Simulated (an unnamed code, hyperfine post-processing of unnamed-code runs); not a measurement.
# 23Na NMR of paramagnetic Na4FeO3, part 2 of 2

How far does Fe shift the 23Na and 17O resonances of Na4FeO3 at 320 K?

DFT, PBEsol+U, plane-wave PAW, default files, collinear spin, scalar-relativistic.

So far. Step 2 (The ferromagnetic state): Spin density in the ac plane of the conventional cell at fractional y = 0.147, with atoms of Fe and Na within 0.2 Å of it.

**3. Spin flips**

Above the ordering point the moments are not free: their couplings set the Weiss constant, which scales every shift. Reversing one ion measures these couplings, and shows at once how much of each shift that ion sends.

input.yaml reads:

```yaml
crystal:
  lattice:
    - [5.4835, -2.91, 0.0]
    - [5.4835, 2.91, 0.0]
    - [-3.3450021527, 0.0, 7.5129978437]
  atoms:
    - { symbol: Fe, position: [0.6265395527, 0.3317194844, 0.7477676284], spin: -3.2 }
    - { symbol: Fe, position: [0.3317194844, 0.6265395527, 0.2477676284], spin: 3.2 }
    - { symbol: Na, position: [0.7280581807, 0.0407195709, 0.0335894505] }
    - { symbol: Na, position: [0.0407195709, 0.7280581807, 0.5335894505] }
    - { symbol: Na, position: [0.0966871208, 0.5157731752, 0.8478795236] }
    - { symbol: Na, position: [0.5157731752, 0.0966871208, 0.3478795236] }
    - { symbol: Na, position: [0.2751558509, 0.9502280345, 0.9437146873] }
    - { symbol: Na, position: [0.9502280345, 0.2751558509, 0.4437146873] }
    - { symbol: Na, position: [0.8682581374, 0.5492460193, 0.1316595783] }
    - { symbol: Na, position: [0.5492460193, 0.8682581374, 0.6316595783] }
    - { symbol: O, position: [0.8840761698, 0.9882179719, 0.7958740071] }
    - { symbol: O, position: [0.9882179719, 0.8840761698, 0.2958740071] }
    - { symbol: O, position: [0.313266739, 0.3173204106, 0.6071869332] }
    - { symbol: O, position: [0.3173204106, 0.313266739, 0.1071869332] }
    - { symbol: O, position: [0.6389174146, 0.6598161672, 0.3434281915] }
    - { symbol: O, position: [0.6598161672, 0.6389174146, 0.8434281915] }
magnetization:
  spin_polarized: true
kpoints:
  mp_grid: { grid: [4, 4, 3] }
scf:
  lower_state_search: "off"
  occupations: { method: fermi_dirac, width: 0.02 }
hamiltonian:
  xc: pbesol
  hubbard: [{ species: Fe, l: d, u_eff: 4 }]
output:
  efg:
    contact_densities: true
    quadrupole_moments_barn: { Na: 0.104, O: -0.02558 }
  forces: false
```

Started as:

```sh
dft run input.yaml --threads 4 --pin off --max-ram 8192MiB --backend cpu --events-out ev --progress --plain --runs-dir out
```

Log:

```text
[a pick of lines, long numbers rounded; other set-up, energy and force rows are left out]
[...]
atom   1  Fe V_zz =    -4.417542   η = 0.6717   by run symmetry: allowed
[...]
atom   2  Fe V_zz =    -4.417510   η = 0.6717   by run symmetry: allowed
[...]
atom   3  Na V_zz =    +1.920945   η = 0.6747   by run symmetry: allowed   C_q = +4.8306 MHz
[...]
atom   4  Na V_zz =    +1.920945   η = 0.6747   by run symmetry: allowed   C_q = +4.8306 MHz
[...]
atom   5  Na V_zz =    +1.667380   η = 0.5653   by run symmetry: allowed   C_q = +4.1930 MHz
[...]
atom   6  Na V_zz =    +1.667378   η = 0.5653   by run symmetry: allowed   C_q = +4.1930 MHz
[...]
atom   7  Na V_zz =    +2.676322   η = 0.4216   by run symmetry: allowed   C_q = +6.7302 MHz
[...]
atom   8  Na V_zz =    +2.676321   η = 0.4216   by run symmetry: allowed   C_q = +6.7302 MHz
[...]
atom   9  Na V_zz =    +1.623782   η = 0.7173   by run symmetry: allowed   C_q = +4.0833 MHz
[...]
atom  10  Na V_zz =    +1.623783   η = 0.7173   by run symmetry: allowed   C_q = +4.0833 MHz
[...]
atom  11  O  V_zz =    -2.647268   η = 0.8676   by run symmetry: allowed   C_q = +1.6374 MHz
[...]
atom  12  O  V_zz =    -2.647278   η = 0.8676   by run symmetry: allowed   C_q = +1.6374 MHz
[...]
atom  13  O  V_zz =    -2.707034   η = 0.8083   by run symmetry: allowed   C_q = +1.6744 MHz
[...]
atom  14  O  V_zz =    -2.707045   η = 0.8083   by run symmetry: allowed   C_q = +1.6744 MHz
[...]
atom  15  O  V_zz =    +2.354464   η = 0.6535   by run symmetry: allowed   C_q = -1.4563 MHz
[...]
atom  16  O  V_zz =    +2.354466   η = 0.6535   by run symmetry: allowed   C_q = -1.4563 MHz
[...]
Occupation matrices written to <dir>
```

The job ended after 47 s (4 threads of Arm Neoverse V1, shared host; peak memory 1.4 GiB; 3.1 min of CPU time).

The parallel state has -24071.6550 eV at zero smearing. Each flip reverses one ion with all its periodic images. It gives an energy and, by half the change of the contact field, the share of that set of ions in each shift at 320 K (ppm; atoms of one site can get unlike shares):

```tsv
atom reversed	energy (eV)	change (meV)	Na(1)	Na(2)	Na(3)	Na(4)	O(1)	O(2)	O(3)
Fe1	-24071.6586	-3.6	-194 / 193	-1820 / 722	1430 / 1640	-618 / 2250	-217 / 9660	-385 / 10700	117 / 5280
```

In mean-field theory Θ = ΔE (S + 1) / (6 S k_B): Θ = -10 K. Couplings between an ion and its own images are missing, but in this cell they lie beyond the nearest magnetic neighbours. Θ = 0 is used for the shifts.

**4. Other levels of theory**

Spin transfer to the ligands hangs on how far the functional delocalises the open shell, so other levels show how much the fields depend on it.

Contact fields (T) with all moments parallel; times on 4 threads of Arm Neoverse V1, shared host. Each level takes the cutoff that its files ask for.

```tsv
level	moment (μB)	time	Na(1)	Na(2)	Na(3)	Na(4)	O(1)	O(2)
PBEsol +U Fe 4 eV	8.00	39 s	-1.2e-4	-0.261	0.732	0.389	2.25	2.46
r2SCAN	8.00	66 s	-0.574	-1.01	0.120	-0.132	3.34	3.67
PBEsol +U Fe 3 eV	8.00	29 s	-0.0926	-0.408	0.657	0.339	2.19	2.44
```

**5. Shifts at temperature**

The shift is δ = B · g μB (S + 1) / (3 k_B (T − Θ)) with g = 2; at 320 K and Θ = 0 K one tesla gives 4198 ppm. The anisotropy is a sum over point dipoles on the Fe ions, scaled alike; on atoms bound to Fe, spin in their own p shell adds an anisotropy that this leaves out.

```tsv
site	nucleus	δ_iso (ppm)	with the calculated Θ	reduced anisotropy (ppm)	asymmetry
Na(1)	23Na	-0.5	-0.5	783	0.91
Na(2)	23Na	-1100	-1060	-918	0.73
Na(3)	23Na	3070	2980	643	0.29
Na(4)	23Na	1630	1580	1460	0.59
O(1)	17O	9450	9150	4660	0.04
O(2)	17O	10300	10000	4290	0.04
O(3)	17O	5390	5230	4530	0.05
```

The reduced anisotropy is δ_zz − δ_iso, with zz the principal value farthest from δ_iso. The Weiss constant adds its own doubt: exchange couplings from semilocal functionals with a U can miss even their sign, and a Θ lower by 100 K would lower every shift by 24 %.

23Na MAS at 9.4 T (105.9 MHz), 62.5 kHz, 320 K; contact and dipolar shift alone, no orbital or quadrupolar part; lines under 1.5 % of the strongest are left out. NMR lines, with heights relative to the strongest:

```tsv
position (ppm)	label	intensity
-2275.2	Na(2) -2	4.0
-1685.2	Na(2) -1	16
-1180.6	Na(1) -2	2.4
-1095.2	Na(2) centre	78
-590.5	Na(1) -1	15
-505.2	Na(2) +1	19
-0.5	Na(1) centre	86
84.9	Na(2) +2	2.6
451.9	Na(4) -2	6.3
589.5	Na(1) +1	14
1041.9	Na(4) -1	33
1179.5	Na(1) +2	2.7
1632.0	Na(4) centre	45
2222.0	Na(4) +1	21
2482.2	Na(3) -1	10
2812.0	Na(4) +2	10
3072.3	Na(3) centre	100
3402.0	Na(4) +3	2.2
3662.3	Na(3) +1	7.4
4252.3	Na(3) +2	1.9
```

**6. Outcome**

| Quantity | Value |
| --- | --- |
| spin of Fe | 2.00 |
| Weiss constant, mean field (rough, not used) | -10 K |
| 23Na contact shift at 320 K, Θ = 0 K | -0.5, -1100, 3070, 1630 ppm |
| 17O contact shift at 320 K, Θ = 0 K | 9450, 10300, 5390 ppm |

At 320 K the Fe moments shift 23Na on Na(1) by -0.5 ppm, 23Na on Na(2) by -1100 ppm, 23Na on Na(3) by 3070 ppm, 23Na on Na(4) by 1630 ppm, 17O on O(1) by 9450 ppm and 17O on O(2) by 10300 ppm, scaled with a pure Curie law. No measured Weiss constant is at hand, and the one from single flips is too rough to scale with, so the shifts are given for a pure Curie law; each 30 K of Θ would move them by about 9 %. The calculated Θ of -10 K would multiply them by 0.97. Over the levels shown that keep the moment, the field at Na(1) runs from -0.574 T (r2SCAN) to -1.2e-4 T (PBEsol +U Fe 4 eV); among the sites in the table it changes sign at Na(4). On Na(4) the levels differ even in sign, so neither size nor sign of that shift is settled. 2 further runs of this session (trial settings, or flips that did not finish) are not shown. The shift of Na(2) is negative: the spin density at the nucleus is opposite to the Fe moments, the mark of spin polarisation outweighing delocalisation. All this holds only well above the ordering temperature and the strongest exchange, neither of which is computed. The orbital (chemical) shift and the pseudocontact shift from g anisotropy are not included. The moment is taken as spin only; Fe in this state can carry an orbital part, which raises the real effective moment. For anions bound to the magnetic ion the point-dipole anisotropy lacks the spin in their own p orbitals, and their lines are broad and relax fast. On O(1), O(2) and O(3) total and valence fields differ by over a quarter of the total (by up to 1.1 times the total); that core part hangs on the functional and on the program's treatment of the cores, and where it exceeds the total neither size nor sign of the shift is settled. The dipole sum is for a spherical crystallite; bulk susceptibility, which broadens real lines, and quadrupolar couplings are left out.

[Logs are printed without paths, hosts, clocks, repeated set-up lines and the standing remarks that a program may print on its own settings, such as how far it seeks lower states.]

[Hosts, paths, dates, database ids (printed as entryN), source tags and the programs' standing remarks are cut or masked in the printed files.]
